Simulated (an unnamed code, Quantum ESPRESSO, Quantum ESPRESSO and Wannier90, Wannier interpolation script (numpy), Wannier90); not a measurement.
## Spin Hall response of Pd

Aim: the intrinsic spin Hall conductivity of Pd and its change with filling.

Calculated with Quantum ESPRESSO and Wannier90; PBE, plane waves, spinors with spin–orbit coupling; Wannier interpolation.

In doubt: a PseudoDojo file used here is known to give poor structures and forces, which bears on pressures, cells, forces and phonons.

### Step 1. The starting structure

It takes space group Fm-3m (No. 225, cubic). The conventional cell has a = 3.893 Å, b = 3.893 Å, c = 3.893 Å, α = 90.00°, β = 90.00°, γ = 90.00°. Pd has 12 Pd at 2.75 Å nearest.

The cell is taken from the Crystallography Open Database. 

### Step 2. SCF on spinors

A spin Hall current needs spin–orbit coupling here, so the states are spinors from the start. The run fixes the density and the energy scale for the windows of the Wannier step.

Input file scf.in:

```
&control
  calculation = 'scf', prefix = 'w', outdir = './tmp', pseudo_dir = './pseudo'
/
&system
  ibrav = 0, nat = 1, ntyp = 1
  ecutwfc = 70
  occupations = 'smearing', smearing = 'fd', degauss = 0.003675
  nbnd = 29
  noncolin = .true., lspinorb = .true.
/
&electrons
  conv_thr = 1e-09, mixing_beta = 0.4, mixing_mode = 'plain', electron_maxstep = 100
/
CELL_PARAMETERS angstrom
 0.00000000 1.94650000 1.94650000
 1.94650000 0.00000000 1.94650000
 1.94650000 1.94650000 0.00000000
ATOMIC_SPECIES
 Pd 1.0 Pd.upf
ATOMIC_POSITIONS crystal
 Pd 0.00000000 0.00000000 0.00000000
K_POINTS automatic
 9 9 9 0 0 0
```

Command:

```console
$ OMP_NUM_THREADS=1 mpirun -n 4 pw.x -nk 4 -in scf.in > scf.out
```

Output:

```text
[excerpt: banner, timings and solver notes left out]
Program PWSCF v.7.5 starts
     bravais-lattice index     =            0
     lattice parameter (alat)  =       5.2020  a.u.
     unit-cell volume          =      99.5382 (a.u.)^3
     number of atoms/cell      =            1
     number of atomic types    =            1
     number of electrons       =        18.00
     number of Kohn-Sham states=           29
     kinetic-energy cutoff     =      70.0000  Ry
     charge density cutoff     =     280.0000  Ry
     scf convergence threshold =      1.0E-09
     mixing beta               =       0.4000
     number of iterations used =            8  plain     mixing
     Exchange-correlation= PBE
                           (   1   4   3   4   0   0   0)
     Non magnetic calculation with spin-orbit
     celldm(1)=   5.201975  celldm(2)=   0.000000  celldm(3)=   0.000000
     celldm(4)=   0.000000  celldm(5)=   0.000000  celldm(6)=   0.000000
     crystal axes: (cart. coord. in units of alat)
               a(1) = (   0.000000   0.707107   0.707107 )
               a(2) = (   0.707107   0.000000   0.707107 )
               a(3) = (   0.707107   0.707107   0.000000 )
     reciprocal axes: (cart. coord. in units 2 pi/alat)
               b(1) = ( -0.707107  0.707107  0.707107 )
               b(2) = (  0.707107 -0.707107  0.707107 )
               b(3) = (  0.707107  0.707107 -0.707107 )
     PseudoPot. # 1 for Pd read from file:
     ./pseudo/Pd.upf
     Pseudo is Norm-conserving + core correction, Zval = 18.0
     Generated using ONCVPSP code by D. R. Hamann
     atomic species   valence    mass     pseudopotential
     Pd               18.00     1.00000     Pd( 1.00)
     48 Sym. Ops., with inversion, found
   Cartesian axes
     site n.     atom                  positions (alat units)
         1        Pd     tau(   1) = (   0.0000000   0.0000000   0.0000000  )
     number of k points=    35  Fermi-Dirac smearing, width (Ry)=  0.0037
                       cart. coord. in units 2pi/alat
        k(    1) = (   0.0000000   0.0000000   0.0000000), wk =   0.0013717
        k(    2) = (   0.0785674   0.0785674  -0.0785674), wk =   0.0109739
        k(    3) = (   0.1571348   0.1571348  -0.1571348), wk =   0.0109739
        k(    4) = (   0.2357023   0.2357023  -0.2357023), wk =   0.0109739
        k(    5) = (   0.3142697   0.3142697  -0.3142697), wk =   0.0109739
        k(    6) = (   0.1571348   0.0000000  -0.0000000), wk =   0.0082305
        k(    7) = (   0.2357023   0.0785674  -0.0785674), wk =   0.0329218
        k(    8) = (   0.3142697   0.1571348  -0.1571348), wk =   0.0329218
[... cut ...]
    19.6225  19.6225  26.1077  26.1077  27.7859  27.7859  32.4285  32.4285
    35.1998  35.1998  41.9959  41.9959  46.7947
          k =-0.0000-0.3143 0.4714 (   993 PWs)   bands (ev):
   -64.2338 -64.2338 -33.1000 -33.1000 -28.7073 -28.7073 -28.5696 -28.5696
    16.0931  16.0931  16.1617  16.1617  16.3067  16.3067  18.3875  18.3875
    19.0861  19.0861  23.4487  23.4487  31.4722  31.4722  31.7992  31.7992
    36.7781  36.7781  42.8668  42.8668  45.0118
          k =-0.0786-0.5500 0.7071 (   989 PWs)   bands (ev):
   -64.2251 -64.2251 -33.1221 -33.1221 -28.7379 -28.7379 -28.5970 -28.5970
    14.8379  14.8379  15.0749  15.0749  18.4303  18.4303  19.3508  19.3508
    19.9747  19.9747  24.2184  24.2184  31.3437  31.3437  32.2083  32.2083
    32.5871  32.5871  42.2860  42.2860  43.8060
          k =-0.0000-0.4714 0.6285 (   991 PWs)   bands (ev):
   -64.2237 -64.2237 -33.1255 -33.1255 -28.7309 -28.7309 -28.6154 -28.6154
    15.1401  15.1401  15.5612  15.5612  17.6203  17.6203  18.8374  18.8374
    19.9565  19.9565  26.7589  26.7589  29.0487  29.0487  30.6342  30.6342
    33.4309  33.4309  42.3803  42.3803  47.3323
          k =-0.0786-0.3928 0.7071 (   985 PWs)   bands (ev):
   -64.2242 -64.2242 -33.1235 -33.1235 -28.7202 -28.7202 -28.6219 -28.6219
    15.5015  15.5015  16.0645  16.0645  16.7066  16.7066  18.5702  18.5702
    19.9541  19.9541  26.7688  26.7688  29.7236  29.7236  30.8409  30.8409
    32.3581  32.3581  44.8964  44.8964  45.4482
     the Fermi energy is    19.7953 ev
!    total energy              =    -270.95698578 Ry
     estimated scf accuracy    <          6.2E-11 Ry
     smearing contrib. (-TS)   =      -0.00134048 Ry
     internal energy E=F+TS    =    -270.95564529 Ry
     The total energy is F=E-TS. E is the sum of the following terms:
     one-electron contribution =     -78.29233146 Ry
     hartree contribution      =      51.61817016 Ry
     xc contribution           =     -42.35744957 Ry
     ewald contribution        =    -201.92403443 Ry
     convergence has been achieved in   9 iterations
     XML data file, charge density, pseudopotentials, collected wavefunctions
     Called by init_run:
     Called by electrons:
     Called by c_bands:
     Called by *egterg:
     Called by h_psi:
                                        0.00s GPU  (     316 calls)
     General routines
     Parallel routines
=------------------------------------------------------------------------------=
   JOB DONE.
=------------------------------------------------------------------------------=
=------------------------------------------------------------------------------=
   JOB DONE.
=------------------------------------------------------------------------------=
```

Wall time 15 s (4 MPI ranks of Arm Neoverse N1, shared host); 60 s of CPU time.

This step gave:

- Fermi energy: 19.80 eV

The run, held to time reversal, converged; its Fermi energy lies at 19.80 eV on this program's zero.

### Step 3. Reference path

A path that lies mostly off the mesh serves as the test of the interpolation.

Input file bands.in:

```
&control
  calculation = 'bands', prefix = 'w', outdir = './tmp', pseudo_dir = './pseudo', verbosity = 'low'
/
&system
  ibrav = 0, nat = 1, ntyp = 1
  ecutwfc = 70
  occupations = 'smearing', smearing = 'fd', degauss = 0.003675
  nbnd = 29
  noncolin = .true., lspinorb = .true.
/
&electrons
  conv_thr = 1e-09, mixing_beta = 0.4, mixing_mode = 'plain', electron_maxstep = 100, diago_full_acc = .true.
/
CELL_PARAMETERS angstrom
 0.00000000 1.94650000 1.94650000
 1.94650000 0.00000000 1.94650000
 1.94650000 1.94650000 0.00000000
ATOMIC_SPECIES
 Pd 1.0 Pd.upf
ATOMIC_POSITIONS crystal
 Pd 0.00000000 0.00000000 0.00000000
K_POINTS crystal_b
6
 0.00000000 0.00000000 0.00000000 10
 0.50000000 0.00000000 0.50000000 10
 0.62500000 0.25000000 0.62500000 10
 0.37500000 0.37500000 0.75000000 10
 0.00000000 0.00000000 0.00000000 10
 0.50000000 0.50000000 0.50000000 10
```

Command:

```console
$ OMP_NUM_THREADS=1 mpirun -n 4 pw.x -nk 4 -in bands.in > bands.out
```

Output:

```text
[excerpt: banner, timings and solver notes left out]
[banner, memory and clock lines left out]
     bravais-lattice index     =            0
     lattice parameter (alat)  =       5.2020  a.u.
     unit-cell volume          =      99.5382 (a.u.)^3
     number of atoms/cell      =            1
     number of atomic types    =            1
     number of electrons       =        18.00
     number of Kohn-Sham states=           29
     kinetic-energy cutoff     =      70.0000  Ry
     charge density cutoff     =     280.0000  Ry
     Exchange-correlation= PBE
[...]
19.8207  19.8207  20.4067  20.4067  27.6800  27.6800  36.6475  36.6475
    41.0058  41.0058  41.4605  41.4605  46.8138
          k = 0.3536 0.3536 0.3536 (   978 PWs)   bands (ev):
   -64.2410 -64.2410 -33.0845 -33.0845 -28.7369 -28.7369 -28.4835 -28.4835
    14.4935  14.4935  16.7337  16.7337  17.0724  17.0724  19.6884  19.6884
    19.8832  19.8832  20.8177  20.8177  27.1396  27.1396  36.5560  36.5560
    40.8357  40.8357  41.2920  41.2920  46.8933
     XML data file, pseudopotentials, collected wavefunctions
                                        0.00s GPU  (     401 calls)
                                        0.00s GPU  (     401 calls)
```

Elapsed: 13 s, on 4 MPI ranks.

### Step 4. States on the Wannier mesh

This interface needs every point of a uniform mesh, without symmetry, and many empty states for the outer window.

Input file nscf.in:

```
&control
  calculation = 'nscf', prefix = 'w', outdir = './tmp', pseudo_dir = './pseudo', verbosity = 'low'
/
&system
  ibrav = 0, nat = 1, ntyp = 1
  ecutwfc = 70
  occupations = 'smearing', smearing = 'fd', degauss = 0.003675
  nbnd = 46
  noncolin = .true., lspinorb = .true.
  nosym = .true., noinv = .true.
/
&electrons
  conv_thr = 1e-09, mixing_beta = 0.4, mixing_mode = 'plain', electron_maxstep = 100, diago_full_acc = .true.
/
CELL_PARAMETERS angstrom
 0.00000000 1.94650000 1.94650000
 1.94650000 0.00000000 1.94650000
 1.94650000 1.94650000 0.00000000
ATOMIC_SPECIES
 Pd 1.0 Pd.upf
ATOMIC_POSITIONS crystal
 Pd 0.00000000 0.00000000 0.00000000
K_POINTS crystal
216
 0.0000000000 0.0000000000 0.0000000000 0.00462963
 0.0000000000 0.0000000000 0.1666666667 0.00462963
 0.0000000000 0.0000000000 0.3333333333 0.00462963
 ... (the rest of the uniform mesh)
```

Command:

```console
$ OMP_NUM_THREADS=1 mpirun -n 4 pw.x -nk 4 -in nscf.in > nscf.out
```

Output:

```text
[excerpt: banner, timings and solver notes left out]
[banner, memory and clock lines left out]
     bravais-lattice index     =            0
     lattice parameter (alat)  =       5.2020  a.u.
     unit-cell volume          =      99.5382 (a.u.)^3
     number of atoms/cell      =            1
     number of atomic types    =            1
     number of electrons       =        18.00
     number of Kohn-Sham states=           46
     kinetic-energy cutoff     =      70.0000  Ry
     charge density cutoff     =     280.0000  Ry
[...]
Dense  grid:     7799 G-vectors     FFT dimensions: (  27,  27,  27)
     The potential is recalculated from file :
     ./tmp/w.save/charge-density
     Starting wfcs are   18 randomized atomic wfcs +   28 random wfcs
     Band Structure Calculation
     End of band structure calculation
     Number of k-points >= 100: set verbosity='high' to print the bands.
     the Fermi energy is    19.7939 ev
     (compare with:    19.7953 eV, computed in scf)
     XML data file, pseudopotentials, collected wavefunctions
                                        0.00s GPU  (    1519 calls)
                                        0.00s GPU  (    1519 calls)
```

Wall time 1.7 min (4 MPI ranks); 6.7 min of CPU time.

### Step 5. The interface to Wannier90

Overlaps between neighbouring points give spreads and the position operator; the spin matrices serve the spin current.

Input file pw2wan.in:

```
&inputpp
  outdir = './tmp', prefix = 'w', seedname = 'w'
  write_mmn = .true., write_amn = .true., write_spn = .true., spn_formatted = .true.
/
```

Command:

```console
$ OMP_NUM_THREADS=1 mpirun -n 4 pw2wannier90.x -in pw2wan.in > pw2wannier90.out
```

Output:

```text
[excerpt: banner, timings and solver notes left out]
[banner, memory and clock lines left out]
     Reading nscf_save data
     ./tmp/w.save/
     IMPORTANT: XC functional enforced from input :
     Exchange-correlation= PBE
                           (   1   4   3   4   0   0   0)
     Any further DFT definition will be discarded
     Please, verify this is what you really want
     Reading collected, re-writing distributed wavefunctions
      Spin CASE ( non-collinear )
  Wannier mode is: standalone
  -----------------
  *** Reading nnkp
  -----------------
[...]
0.000000    0.000000    0.000000  1  1  1    1.000000
[... cut ...]
  *** Compute  A projections
  Number of local k points =      216
  AMN calculated
  ---------------
  *** Compute  M
  ---------------
  Number of local k points =      216
  MMN calculated
  ------------------
  *** Compute  Spin
  ------------------
  Number of local k points =      216
  SPIN calculated
  *** Orbital terms are not computed
  *** SHC terms are not computed
  ----------------
  *** Write bands
  ----------------
  *** Plot info is not printed
  *** Parity info is not printed
  ------------
  *** Stop pp
  ------------
     Internal routines:
     Internal routines:
```

Elapsed: 31 s, on 4 MPI ranks; 2 min of CPU time.

### Step 6. Wannier90

Wannier90 first disentangles the subspace, then fixes the gauge.

Input file w.win:

```
num_wann = 18
num_bands = 38
exclude_bands = 1-8
dis_win_max = 59.94
dis_froz_max = 22.8
dis_num_iter = 200
dis_conv_tol = 1e-7
dis_mix_ratio = 0.8
num_iter = 200
conv_tol = 1e-6
conv_window = 4
num_print_cycles = 50
guiding_centres = true
spinors = true
spn_formatted = true
write_u_matrices = true
begin projections
f=0.000000,0.000000,0.000000:s;p;d
end projections
begin unit_cell_cart
ang
 0.00000000 1.94650000 1.94650000
 1.94650000 0.00000000 1.94650000
 1.94650000 1.94650000 0.00000000
end unit_cell_cart
begin atoms_frac
Pd 0.00000000 0.00000000 0.00000000
end atoms_frac
mp_grid = 6 6 6
begin kpoints
 0.0000000000 0.0000000000 0.0000000000
 0.0000000000 0.0000000000 0.1666666667
 0.0000000000 0.0000000000 0.3333333333
 ... (the rest of the uniform mesh)
end kpoints
```

Command:

```console
$ OMP_NUM_THREADS=1 mpirun -n 4 wannier90.x w > wannier90.out
```

Output:

```text
[excerpt: banners, tables of k-points and intermediate centres left out]
                                    SYSTEM
                                    ------
                              Lattice Vectors (Ang)
                    a_1     0.000000   1.946500   1.946500
                    a_2     1.946500   0.000000   1.946500
                    a_3     1.946500   1.946500   0.000000
                   Unit Cell Volume:      14.75004  (Ang^3)
                        Reciprocal-Space Vectors (Ang^-1)
                    b_1    -1.613970   1.613970   1.613970
                    b_2     1.613970  -1.613970   1.613970
                    b_3     1.613970   1.613970  -1.613970
 *----------------------------------------------------------------------------*
 |   Site       Fractional Coordinate          Cartesian Coordinate (Ang)     |
 +----------------------------------------------------------------------------+
 | pd   1   0.00000   0.00000   0.00000   |    0.00000   0.00000   0.00000    |
 *----------------------------------------------------------------------------*
                                ------------
                                K-POINT GRID
                                ------------
             Grid size =  6 x  6 x  6      Total points =  216
 *---------------------------------- MAIN ------------------------------------*
 |  Number of Wannier Functions               :                18             |
 |  Number of Objective Wannier Functions     :                18             |
 |  Number of input Bloch states              :                38             |
 |  Output verbosity (1=low, 5=high)          :                 1             |
[... cut ...]
[... further iterations ...]
             <<<      Delta < 1.000E-07  over  3 iterations     >>>
             <<< Disentanglement convergence criteria satisfied >>>
        Final Omega_I    13.85902000 (Ang^2)
 +----------------------------------------------------------------------------+
 Writing checkpoint file w.chk... done
 *------------------------------- WANNIERISE ---------------------------------*
[... further iterations ...]
 +--------------------------------------------------------------------+<-- CONV
 Initial State
      0     0.245E+02     0.0000000000       24.5201482582       2.63  <-- CONV
      1    -0.176E+01     0.3984761379       22.7594040225       2.67  <-- CONV
             <<<     Delta < 1.000E-06  over  4 iterations     >>>
             <<< Wannierisation convergence criteria satisfied >>>
 Final State
  WF centre and spread    1  (  0.000000,  0.000000, -0.000000 )     1.69359424
  WF centre and spread    2  (  0.000000,  0.000000,  0.000000 )     1.69359424
  WF centre and spread    3  (  0.000000, -0.000000,  0.000000 )     2.10469706
  WF centre and spread    4  ( -0.000000,  0.000000, -0.000000 )     2.10469706
  WF centre and spread    5  ( -0.000000,  0.000000, -0.000000 )     2.10474082
  WF centre and spread    6  ( -0.000000, -0.000000,  0.000000 )     2.10474082
  WF centre and spread    7  ( -0.000000, -0.000000,  0.000000 )     2.10474082
  WF centre and spread    8  (  0.000000, -0.000000, -0.000000 )     2.10474082
  WF centre and spread    9  ( -0.000000,  0.000000, -0.000000 )     0.66836878
  WF centre and spread   10  (  0.000000,  0.000000,  0.000000 )     0.66836878
  WF centre and spread   11  ( -0.000000,  0.000000,  0.000000 )     0.66187364
  WF centre and spread   12  (  0.000000,  0.000000, -0.000000 )     0.66187364
  WF centre and spread   13  (  0.000000,  0.000000,  0.000000 )     0.66187364
  WF centre and spread   14  (  0.000000, -0.000000,  0.000000 )     0.66187364
  WF centre and spread   15  (  0.000000,  0.000000, -0.000000 )     0.66836849
  WF centre and spread   16  ( -0.000000,  0.000000, -0.000000 )     0.66836849
  WF centre and spread   17  (  0.000000, -0.000000,  0.000000 )     0.66187411
  WF centre and spread   18  ( -0.000000,  0.000000,  0.000000 )     0.66187411
  Sum of centres and spreads ( -0.000000, -0.000000, -0.000000 )    22.66026320
         Spreads (Ang^2)       Omega I      =    13.859019998
        ================       Omega D      =     0.000639846
                               Omega OD     =     8.800603358
    Final Spread (Ang^2)       Omega Total  =    22.660263203
 Writing checkpoint file w.chk... done
 *---------------------------------------------------------------------------*
 |                               PLOTTING                                    |
 *---------------------------------------------------------------------------*
 *===========================================================================*
 *===========================================================================*
 All done: wannier90 exiting
```

Read from the output:

```
gauge-invariant spread : 13.86 Å²
diagonal spread        : 6.40e-4 Å²
off-diagonal spread    : 8.801 Å²
total spread           : 22.66 Å²
```

[end of part 1 of 2]

[Logs and program files are shortened in this print: banners, set-up blocks, solver, clock and traceback lines can be left out without a mark of their own.]

[Logs are printed without paths, hosts, clocks, repeated set-up lines and the standing remarks that a program may print on its own settings, such as how far it seeks lower states.]

[Hosts, paths, dates, database ids (printed as entryN), source tags and the programs' standing remarks are cut or masked in the printed files.]

[Where a cell is said to come from a database of computed structures, the database is the Materials Project.]

[Lattice constants of own cells that a recipe calls measured were typed without a cited source.]
